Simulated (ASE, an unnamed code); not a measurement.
# TiSi2(101) slab (72 atoms): cheaper and dearer calculations compared, part 2 of 2

Aim: see how far forces and energy of TiSi2(101) slab (72 atoms) move when the settings change, and what each change costs. A setting counts as converged where the r.m.s. difference of forces stays under 1 % of the r.m.s. force.

unnamed code; Kohn-Sham DFT, PBE, PAW (set soft_2), plane waves.

So far. Step 3 (Functional BLYP): Forces differ from the reference by 96 meV/Å r.m.s., 23 % of their size. Step 4 (Isolated slab (cell lengthened by the program)): Forces differ from the reference by 0.047 meV/Å r.m.s., 0.011 % of their size. It took 9.3 min and 12 cycles; the reference's time can't be set against it, since the two runs asked for unlike analyses.

The database entry behind the starting cell is an old determination (1939), so it need not match the best structure at ambient conditions.

### 5. Γ point alone

Dropping to Γ tests how far the cell itself samples the zone.

Input file input.yaml:

```yaml
crystal:
  lattice:
    - [8.236, 0.0, 0.0]
    - [0.0, 9.76847, 0.0]
    - [0.0, 0.0, 24.41112]
  atoms:
    [... the 72 atom lines of step 2 ...]
kpoints:
  mp_grid: { grid: [1, 1, 1] }
hamiltonian:
  xc: pbe
scf:
  occupations: { method: gaussian, width: 0.05 }
output:
  forces: true
  populations: intrinsic
  dos:
    method: { smearing: { sigma: 0.1 } }
    de: 0.1
    projected: { site_lists: { Si: [Si], Ti: [Ti] } }
  eigenvalues: true
```

The run is started by

```bash
$ dft run input.yaml --threads 4 --pin off --max-ram 8192MiB --backend cpu --events-out ev --progress --plain --runs-dir out
```

Numbers of over 12 decimals in the logs are rounded to 6 here.

Output:

```text
[...]
Crystal: 72 atoms, lattice volume = 1963.951 Å³
Basis set: ecut = 420 eV, 38371 PW (Γ), exchange–correlation on 120×144×360 points (8 copies of the dense FFT grid, shifted against one another)
Bands: 312, of which v1, the nominal top of the filled ones, is band 240 counted from 1 (239 counted from 0)
Symmetry: 1 space group operations
[...]
k-points: 1
[...]
SCF iter   1: F=—  HF=-90532.946740 eV  |F-HF|=—  |Δ(HF+E_count)|=         —  Δρ=7.93e-3  dr2=3.04e0  ethr=1.77e-3  ⟨swp⟩=8.0  Hψ=1590  notcnv=0  defer=12
[...]
SCF iter  15: F=-90532.715360 eV  HF=-90532.715360 eV  |F-HF|=1.66e-8  |Δ(HF+E_count)|=   8.92e-9  Δρ=7.50e-7  dr2=2.46e-8  ethr=2.08e-11  ⟨swp⟩=4.0  Hψ=869  notcnv=0
SCF 1 converged in 15 iterations: F = -90532.715360 eV  dr2 = 2.46e-8
[...]
SCF converged after 15 iterations
Free energy (F): -90532.715360 eV
[...]
Internal energy: -90532.655651 eV  (E = F + TS)
E sigma→0 (E₀):  -90532.685505 eV
Entropy (-TS):   -0.059709 eV (-0.829 meV/atom)
Fermi energy:    4.537020 eV
[...]
--- Forces (eV/Å), atoms counted from 1 ---
  atom   1  Ti     0.02881218     0.62356321    -0.26461908
  atom   2  Ti    -0.21814283     1.10871029     0.68618052
  atom   3  Ti    -0.13958439    -0.03953930    -0.10467619
  atom   4  Ti     0.36124709     0.35050303     0.06498911
  atom   5  Ti    -0.28066637     0.62462804    -0.67535669
  atom   6  Ti     0.50736473     0.70779793    -0.72474884
  atom   7  Ti     0.17412176     0.22149187     0.06759966
  atom   8  Ti     0.37640069     0.41920484    -0.55416924
  atom   9  Si     0.12499431    -0.35855638     0.40292823
  atom  10  Si    -0.16768954     0.22654054    -0.19408028
  atom  11  Si    -0.02143921    -0.28677068     0.18761159
  atom  12  Si    -0.16653957     0.11433899     0.05339979
  atom  13  Si     0.28851247     0.08160237    -0.38316521
  atom  14  Si    -0.21013107    -0.67371335    -0.46572937
[...]
atom  71  Si     0.27008386     0.32468059     0.86438827
  atom  72  Si    -0.16821177     0.18107123     0.14160545
  max |Σ_I F_I| component: 1.78e-5 eV/Å
--- Band table (eV) ---
[...]
--- intrinsic populations: 72 sites ---
  site symbol       q [e]
     0     Ti     11.5584
     1     Ti     11.6933
     2     Ti     11.5619
[...]
71     Si      4.1738
  spilling = -0.000000 (of n_electrons = 480.000000)
```

The job ended after 55 s (4 threads of AMD EPYC 7R43, shared host; peak memory 2.2 GiB).

Forces differ from the reference by 172 meV/Å r.m.s., 41 % of their size, far over a tolerance of 1 %; the energy by -34 meV/atom. The setting is coarser than the default on purpose.

### 6. Cutoff 300 eV

A lower cutoff means fewer plane waves; the question is what that does to the forces. It goes from 420 to 300 eV.

input.yaml, the sections that differ from step 5:

```yaml
kpoints:
  mp_grid: { grid: [2, 2, 1] }
output:
  forces: true
  populations: true
  dos:
    method: { smearing: { sigma: 0.08 } }
    de: 0.1
    projected: { site_lists: { Si: [Si], Ti: [Ti] } }
  eigenvalues: true
basis:
  ecutwfc: "300 eV"
# crystal, hamiltonian, scf: as in step 5
```

Output:

```text
Warning: basis.ecutwfc = 300 eV is below the records' recommended 420 eV, and the density's cutoff is lower with it unless basis.ecutrho_ratio is high enough to keep the records' density cutoff: compare with a run at a higher cutoff
[...]
Crystal: 72 atoms, lattice volume = 1963.951 Å³
Basis set: ecut = 300 eV, 23113 PW (Γ), exchange–correlation on 96×120×288 points (8 copies of the dense FFT grid, shifted against one another)
Bands: 312, of which v1, the nominal top of the filled ones, is band 240 counted from 1 (239 counted from 0)
Symmetry: 1 space group operations
[...]
k-points: 4
[...]
SCF iter   1: F=—  HF=-90526.518845 eV  |F-HF|=—  |Δ(HF+E_count)|=         —  Δρ=4.80e-3  dr2=8.23e-1  ethr=1.77e-3  ⟨swp⟩=8.0  Hψ=5949  notcnv=0  defer=65
[...]
SCF iter  12: F=-90526.488168 eV  HF=-90526.488168 eV  |F-HF|=1.80e-9  |Δ(HF+E_count)|=   3.30e-8  Δρ=7.22e-7  dr2=2.65e-8  ethr=2.08e-11  ⟨swp⟩=23.5  Hψ=7352  notcnv=0
SCF 1 converged in 12 iterations: F = -90526.488168 eV  dr2 = 2.65e-8
[...]
SCF converged after 12 iterations
Free energy (F): -90526.488168 eV
[...]
Internal energy: -90526.426182 eV  (E = F + TS)
E sigma→0 (E₀):  -90526.457175 eV
Entropy (-TS):   -0.061986 eV (-0.861 meV/atom)
Fermi energy:    4.535850 eV
[...]
--- Forces (eV/Å), atoms counted from 1 ---
  atom   1  Ti     0.36214031     0.60148194     0.20603770
  atom   2  Ti    -0.19368732     0.97995690     0.41618458
  atom   3  Ti     0.20805238     0.03242077     0.29662108
  atom   4  Ti     0.25678380     0.24447898    -0.17713756
  atom   5  Ti    -0.17840004     0.51981280    -0.79793993
  atom   6  Ti     0.10657598     0.73282730    -0.16141390
  atom   7  Ti     0.16704902     0.15451883    -0.22406344
  atom   8  Ti     0.04288063     0.41375758    -0.05548719
  atom   9  Si    -0.01276385    -0.47652978     0.29960251
  atom  10  Si    -0.27384890     0.11646978    -0.39686106
  atom  11  Si    -0.09757486    -0.37455585     0.06788951
  atom  12  Si    -0.28702450     0.05023554    -0.04780574
  atom  13  Si     0.07520134     0.28466564    -0.24535431
  atom  14  Si    -0.23275734    -0.73028550    -0.25670098
[...]
atom  71  Si     0.09806185     0.20061065     0.76904589
  atom  72  Si    -0.22529312     0.33108504    -0.12750021
  max |Σ_I F_I| component: 6.41e-5 eV/Å
--- Band table (eV) ---
[...]
--- Löwdin populations: 72 sites ---
  site symbol       q [e]
     0     Ti     11.4554
     1     Ti     11.6070
     2     Ti     11.4515
[...]
71     Si      4.0999
  spilling = 0.010678 (of n_electrons = 480.000000)
```

The job ended after 2 min (4 threads; peak memory 6.5 GiB; 7.8 min of CPU time).

The program notes that the cutoff lies under the one recommended for these potentials.

Forces differ from the reference by 7.8 meV/Å r.m.s., 1.9 % of their size, over a tolerance of 1 %; the energy by +53 meV/atom. The setting is coarser than the default on purpose.

### 7. Cutoff 250 eV

The basis is cut, and this run measures the price in accuracy. It goes from 420 to 250 eV.

Edit input.yaml of step 6 so:

```diff
@@ -17,3 +17,3 @@
   dos:
-    method: { smearing: { sigma: 0.08 } }
+    method: { smearing: { sigma: 0.15 } }
     de: 0.1
@@ -22,2 +22,2 @@
 basis:
-  ecutwfc: "300 eV"
+  ecutwfc: "250 eV"
```

Output:

```text
[...]
Crystal: 72 atoms, lattice volume = 1963.951 Å³
Basis set: ecut = 250 eV, 17727 PW (Γ), exchange–correlation on 90×108×256 points (8 copies of the dense FFT grid, shifted against one another)
Bands: 312, of which v1, the nominal top of the filled ones, is band 240 counted from 1 (239 counted from 0)
Symmetry: 1 space group operations
[...]
k-points: 4
[...]
SCF iter   1: F=—  HF=-90504.015561 eV  |F-HF|=—  |Δ(HF+E_count)|=         —  Δρ=1.33e-2  dr2=2.79e0  ethr=1.77e-3  ⟨swp⟩=8.0  Hψ=5874  notcnv=0  defer=72
[...]
SCF iter  13: F=-90503.057459 eV  HF=-90503.057459 eV  |F-HF|=8.60e-9  |Δ(HF+E_count)|=   1.40e-7  Δρ=9.96e-7  dr2=4.95e-8  ethr=2.08e-11  ⟨swp⟩=21.5  Hψ=7703  notcnv=0
SCF 1 converged in 13 iterations: F = -90503.057459 eV  dr2 = 4.95e-8
[...]
SCF converged after 13 iterations
Free energy (F): -90503.057459 eV
[...]
Internal energy: -90502.997207 eV  (E = F + TS)
E sigma→0 (E₀):  -90503.027333 eV
Entropy (-TS):   -0.060253 eV (-0.837 meV/atom)
Fermi energy:    4.536204 eV
[...]
--- Forces (eV/Å), atoms counted from 1 ---
  atom   1  Ti     0.34406627     0.60124766     0.15298645
  atom   2  Ti    -0.21090457     0.94212726     0.40878991
  atom   3  Ti     0.21685102     0.11627008     0.25400971
  atom   4  Ti     0.26053802     0.25622479    -0.11831755
  atom   5  Ti    -0.20559119     0.54042945    -0.78277207
  atom   6  Ti     0.11853594     0.72106830    -0.20868786
  atom   7  Ti     0.20012156     0.18240038    -0.20102179
  atom   8  Ti     0.09738685     0.44063361    -0.08848718
  atom   9  Si     0.00330190    -0.40829253     0.28830744
  atom  10  Si    -0.26831302     0.12035244    -0.38975520
  atom  11  Si    -0.09104358    -0.31836857     0.05670064
  atom  12  Si    -0.27608684     0.04328984    -0.04443479
  atom  13  Si     0.08215267     0.28030578    -0.23111414
  atom  14  Si    -0.23564287    -0.69486084    -0.26842194
[...]
atom  71  Si     0.10577166     0.20303051     0.76979080
  atom  72  Si    -0.21963839     0.30852552    -0.09738690
  max |Σ_I F_I| component: 9.12e-5 eV/Å
--- Band table (eV) ---
[...]
--- Löwdin populations: 72 sites ---
  site symbol       q [e]
     0     Ti     11.4756
     1     Ti     11.6297
     2     Ti     11.4712
[...]
71     Si      4.0942
  spilling = 0.010436 (of n_electrons = 480.000000)
```

It took 96 s on 4 threads; peak memory 5.8 GiB.

Forces differ from the reference by 27 meV/Å r.m.s., 6.6 % of their size, far over a tolerance of 1 %; the energy by +378 meV/atom. The setting is coarser than the default on purpose.

### 8. What each setting buys

Each row is set against the plane-wave reference (Kohn-Sham DFT, PBE, PAW (set soft_2), plane waves; r.m.s. force component 0.415 eV/Å). Energies are set beside the reference only for runs with its functional, potentials and electron count. Times are for 4 threads of AMD EPYC 7R43, shared host. The reference's time includes ELF and grids, which some other runs skip.

```tsv
run	Δ force, r.m.s. (meV/Å)	share of r.m.s. force (%)	Δ energy (meV/atom)	cycles	time	host memory (GiB)
reference	-	-	-	11	4.4 min	6.0
functional BLYP	96.4	23.2	-	12	4.3 min	6.0
isolated slab (cell lengthened by the program)	0.047	0.0114	-5.0e-4	12	9.3 min	7.5
Γ point alone	172	41.4	-33.9	15	55 s	2.2
cutoff 300 eV	7.79	1.87	52.6	12	2 min	6.5
cutoff 250 eV	27.5	6.61	378	13	96 s	5.8
```

### 9. What the reference run shows

The comparisons rest on this run, so its electronic structure is set out here.

Length of the force by element:

```tsv
element	coordination	atoms	mean length of the force (eV/Å)	spread	least	most
Si	all	48	0.579	0.235	0.143	1.37
Ti	all	24	0.786	0.394	0.219	1.75
```

Löwdin charges by element (they lack the spilled electrons, 0.072 e an atom on average):

```tsv
element	coordination	atoms	mean charge (e)	spread	least	most
Si	all	48	-0.111	0.0678	-0.271	-0.0585
Ti	all	24	0.438	0.0765	0.346	0.555
```

Density of states as counts of states in windows of 1 eV (from the Fermi level), total and the larger projections:

```tsv
from (eV)	to (eV)	total	Ti d	Si p	Si s	Ti s
-14	-13	0.0	0.0	0.0	0.0	0.0
-13	-12	1.2	0.0	0.1	0.6	0.5
-12	-11	7.0	0.1	1.2	3.8	1.9
-11	-10	13.5	0.4	3.7	7.6	1.6
-10	-9	11.7	0.6	3.9	6.3	0.7
-9	-8	16.4	1.4	5.7	8.3	0.9
-8	-7	16.1	1.7	5.6	7.7	0.8
-7	-6	17.2	2.2	5.3	8.7	0.9
-6	-5	14.8	1.8	5.9	5.9	0.9
-5	-4	23.3	3.1	15.0	3.5	1.3
-4	-3	27.7	4.8	17.4	3.4	1.6
-3	-2	38.6	9.8	23.3	3.4	0.9
-2	-1	54.4	22.8	26.4	2.5	0.8
-1	0	45.5	27.1	14.7	1.6	0.5
0	1	41.0	27.0	9.9	1.5	0.7
1	2	41.6	28.8	7.8	1.8	1.2
```

The curve was stored every 0.10 eV, coarse against its broadening of 0.08 eV, so these counts are rough.

The stored curve holds about 288 of the 480 electrons; the rest, give or take the few that broadening carries across the Fermi level, lie in deeper levels below its range.

The levels nearest the highest filled one (over half full), pooled over k-points and spins:

```tsv
level less the highest filled one (eV)	occupation
-0.0651	1.96
-0.0353	1.78
-0.0146	1.48
-0.012	1.43
-0.005	1.29
0	1.18
0.0108	0.94
0.031	0.518
0.0348	0.45
0.0372	0.411
0.0515	0.219
0.0582	0.156
```

Planar average of the electrostatic potential energy along the normal, with the Fermi level as zero, after a running mean with a triangular window 4 Å wide at its base:

```tsv
height (Å)	potential energy (eV)
0.0	4.20
0.7	4.20
1.4	4.20
2.0	4.19
2.7	4.19
3.5	4.14
4.2	3.90
4.9	2.73
5.6	-0.32
6.2	-4.29
6.9	-7.37
7.6	-8.51
8.3	-8.63
9.0	-8.67
9.8	-8.69
10.4	-8.69
11.1	-8.68
11.8	-8.66
12.5	-8.67
13.2	-8.69
13.8	-8.70
14.5	-8.70
15.3	-8.69
16.0	-8.66
16.7	-8.58
17.4	-7.75
18.0	-5.02
18.7	-1.09
19.4	2.28
20.1	3.79
20.7	4.13
21.6	4.19
22.2	4.20
22.9	4.20
23.6	4.20
24.3	4.20
```

Valence density in the ca plane at fractional y = 0.016, with atoms of Ti and Si within 0.2 Å of it. It is the smooth field of the valence electrons, not physical close to the nuclei.

Ten steps, logarithmic in the rise over the least value, from '0' (0.0 e/Å³) to '9' (9.4 e/Å³), each cell a mean:
```
00000000000000001223322222233322333222222222
00000000000000001233332222223321233222223333
00000000000000012332233222223322333222233322
00000000000000012321233222222333332222233312
00000000000000012332333322222223222233333322
00000000000000001233333333322222222333333333
00000000000000001223322233322333333333322333
00000000000000001122222223233332333333222222
00000000000000000134432222223321233222222344
00000000000000001368752222223321232222224788
00000000000000001589973222222333332222225899
00000000000000001589963332222233322222235899
00000000000000001367743333322222222233333676
00000000000000001133322333332233322333322333
00000000000000001222222233333467632333222222
00000000000000011233322222223699853222222333
00000000000000012333332222223799952222223333
00000000000000012332232222223588742222223212
00000000000000012321233222222345422222233312
00000000000000012232333333322222222233333333
00000000000000001233332233322333322333322333
00000000000000001222222223333333333333222222
```
Columns run along c (16.0 Å, from fractional 0.00 to 0.66 of the cell), rows up along a (8.2 Å). Atoms in or near the plane, at fractional coordinates: Ti at (0.29, 0.49), Si at (0.29, 0.83), Si at (0.29, 0.17), Ti at (0.46, 0.25), Si at (0.46, 0.58), Si at (0.46, 0.92), Ti at (0.63, 0.50), Si at (0.63, 0.83), Si at (0.63, 0.17).

Electrostatic potential energy in the ca plane at fractional y = 0.016, with atoms of Ti and Si within 0.2 Å of it. With pseudopotentials it is smooth inside the atoms' cores, unlike the true potential.

Ten even steps from '0' (-47 eV) to '9' (9 eV), each cell a mean:
```
99998889999998730037999999988899888899999999
99975468999998610027999999854689988999999999
99851016899999730037999998510168999999999999
99840005899999875578998998400048999999999999
99851026888889988889988888510168999999999999
99986568888889998899988888865689888899999999
99998889988889886788988889988899888899999999
99998899998899741258988899988899888899999999
99987678999998610027899999866789988999999999
99863346899998610027999998633368999999999999
98742225899999852268999997422258999999999999
98742225898899987789998998422358999999999999
99864347888889998899988898643478988899999999
99987778998889987789988899877889888899999999
99998889998898854468998999988899887899999999
99988788999998632236899999877789888899999999
99873247999998632236899998732368999999999999
99840015899999743347999998500048999999999999
99840005899999875678999998500048999999999999
99862137898889988899988898731368999999999999
99987678998889988899988899877789888899999999
99998899998889875578988899998999888899999999
```
Columns run along c (16.0 Å, from fractional 0.21 to 0.87 of the cell; values clipped at the 3rd and 97th percentile), rows up along a (8.2 Å). Atoms in or near the plane, at fractional coordinates: Ti at (0.29, 0.49), Si at (0.29, 0.83), Si at (0.29, 0.17), Ti at (0.46, 0.25), Si at (0.46, 0.58), Si at (0.46, 0.92), Ti at (0.63, 0.50), Si at (0.63, 0.83), Si at (0.63, 0.17).

Mean Löwdin charges: Si -0.11, Ti +0.44 e (they miss 1.1 % of the electrons, so they add up to more than the cell's charge). Charges this small depend on the projection, at times even in sign. Within 0.4 eV of the Fermi level the largest share is Ti d (63 % of the projected weight). The potential stands 4.20 eV above the Fermi level over the upper face and 4.20 eV under the lower one, a reading of the work function, with no dipole correction.

### 10. Structure statistics

Bonds and neighbours are counted at the geometry of the runs.

Normalised to the volume that the atoms fill. Pair distribution functions g(r), in bins of 0.1 Å:

```tsv
r (Å)	total	Si-Si	Si-Ti	Ti-Ti
2.25	0.00	0.00	0.00	0.00
2.35	0.11	0.12	0.12	0.00
2.45	0.91	0.34	1.71	0.00
2.55	4.77	3.85	6.87	0.00
2.65	1.75	1.18	2.75	0.00
2.75	5.64	4.41	8.29	0.00
2.85	1.00	0.69	1.56	0.00
2.95	0.00	0.00	0.00	0.00
3.05	0.13	0.15	0.00	0.59
3.15	1.91	2.85	0.00	5.81
3.25	1.95	2.99	0.00	5.59
3.35	0.00	0.00	0.00	0.00
3.45	0.00	0.00	0.00	0.00
3.55	0.00	0.00	0.00	0.00
3.65	0.00	0.00	0.00	0.00
3.75	0.00	0.00	0.00	0.00
3.85	0.00	0.00	0.00	0.00
3.95	0.00	0.00	0.00	0.00
4.05	0.02	0.00	0.04	0.00
4.15	1.57	1.24	2.28	0.00
4.25	2.46	1.89	3.63	0.00
4.35	0.24	0.04	0.52	0.00
4.45	1.07	0.95	1.47	0.00
4.55	0.87	0.77	1.01	0.66
4.65	1.43	2.08	0.07	4.25
4.75	1.82	2.65	0.00	5.78
4.85	1.37	2.13	0.00	3.78
4.95	0.57	0.86	0.00	1.71
5.05	0.00	0.00	0.00	0.00
5.15	0.00	0.00	0.00	0.00
5.25	0.08	0.05	0.12	0.00
5.35	1.47	1.09	2.22	0.00
5.45	1.92	1.36	2.95	0.00
5.55	1.86	1.44	2.75	0.00
5.65	1.28	1.00	1.88	0.00
5.75	0.03	0.04	0.02	0.00
5.85	0.30	0.38	0.00	1.13
5.95	0.70	1.12	0.00	1.81
6.05	0.05	0.06	0.00	0.23
6.15	0.00	0.00	0.00	0.00
6.25	0.13	0.05	0.25	0.00
6.35	1.06	0.76	1.62	0.00
6.45	0.69	0.57	0.98	0.00
6.55	1.79	1.54	2.30	0.71
```

The surroundings of Ti26, which bears the longest force among the free atoms, nearest first, numbered as they follow in the input and with coordinates relative to it.

```tsv
atom	x	y	z	distance (Å)	Löwdin charge (e)	Fx	Fy	Fz (eV/Å)
Ti26	0.00	0.00	0.00	0.00	0.38	-0.05	-1.66	-0.53
Si39	-0.67	2.34	0.02	2.43	-0.07	-0.49	0.61	-0.35
Si64	0.66	1.19	2.07	2.47	-0.06	0.33	0.07	0.48
Si38	0.69	-1.35	-2.14	2.62	-0.10	0.37	-0.08	0.57
Si37	-0.68	-2.55	0.00	2.63	-0.10	-0.02	0.45	-0.34
Si33	-1.37	1.09	-2.08	2.72	-0.08	0.27	-0.16	0.09
Si43	2.73	-0.04	0.02	2.73	-0.09	0.24	-0.07	-0.32
Si44	1.40	1.11	-2.09	2.75	-0.08	-0.25	-0.25	-0.06
Si34	-2.76	-0.09	-0.02	2.76	-0.08	-0.11	-0.10	-0.24
Si68	1.36	-1.25	2.07	2.77	-0.08	-0.09	-0.11	0.01
Si57	-1.41	-1.29	2.06	2.81	-0.07	0.28	0.62	0.26
Ti31	2.01	2.43	-0.04	3.16	0.38	0.76	-0.82	0.31
Ti56	-2.09	1.20	2.06	3.17	0.39	0.46	-0.60	0.39
Ti30	-1.99	-1.36	-2.13	3.21	0.38	-0.61	-0.12	0.70
Ti29	2.09	-2.52	-0.05	3.27	0.37	-0.53	0.13	0.41
```

### 11. Outcome

```json
{
  "free energy per atom": "-1257.3650 eV/atom",
  "r.m.s. force component": "0.4155 eV/Å",
  "potential in mid-vacuum, over the Fermi level": "4.199 eV",
  "wall time of the 6 DFT runs": "23 min"
}
```

Tightening the reference moves its forces by 0.011 % with cutting off the images along the normal, within the tolerance. No finished run tests a higher cutoff or a denser k-mesh on its own, so convergence there is open, and in a cell without a clear gap sampling can be the largest error. Of the other numerical variants, cutoff 300 eV (1.9 %), cutoff 250 eV (6.6 %) and Γ point alone (41 %) lie over 1 %. The change to functional BLYP moves the forces by 96 meV/Å r.m.s. (23 %).

In the run with isolated slab (cell lengthened by the program): the potential stands 4.19 eV above the Fermi level over the upper face and 4.19 eV under the lower one, a reading of the work function. In the reference run: 12 levels are partly filled, by over 2 % (on the run's k-points): no clear gap opens at this level. Levels of broken or missing bonds inside a gap of the host would look the same. The potential stands 4.20 eV above the Fermi level over the upper face and 4.20 eV under the lower one, a reading of the work function, with no dipole correction.

**Limits.** The geometry was built by rule, was displaced at random and isn't relaxed at this level: its force components are 0.42 eV/Å r.m.s.

[Logs are printed without paths, hosts, clocks, repeated set-up lines and the standing remarks that a program may print on its own settings, such as how far it seeks lower states.]

[Hosts, paths, dates, database ids (printed as entryN), source tags and the programs' standing remarks are cut or masked in the printed files.]
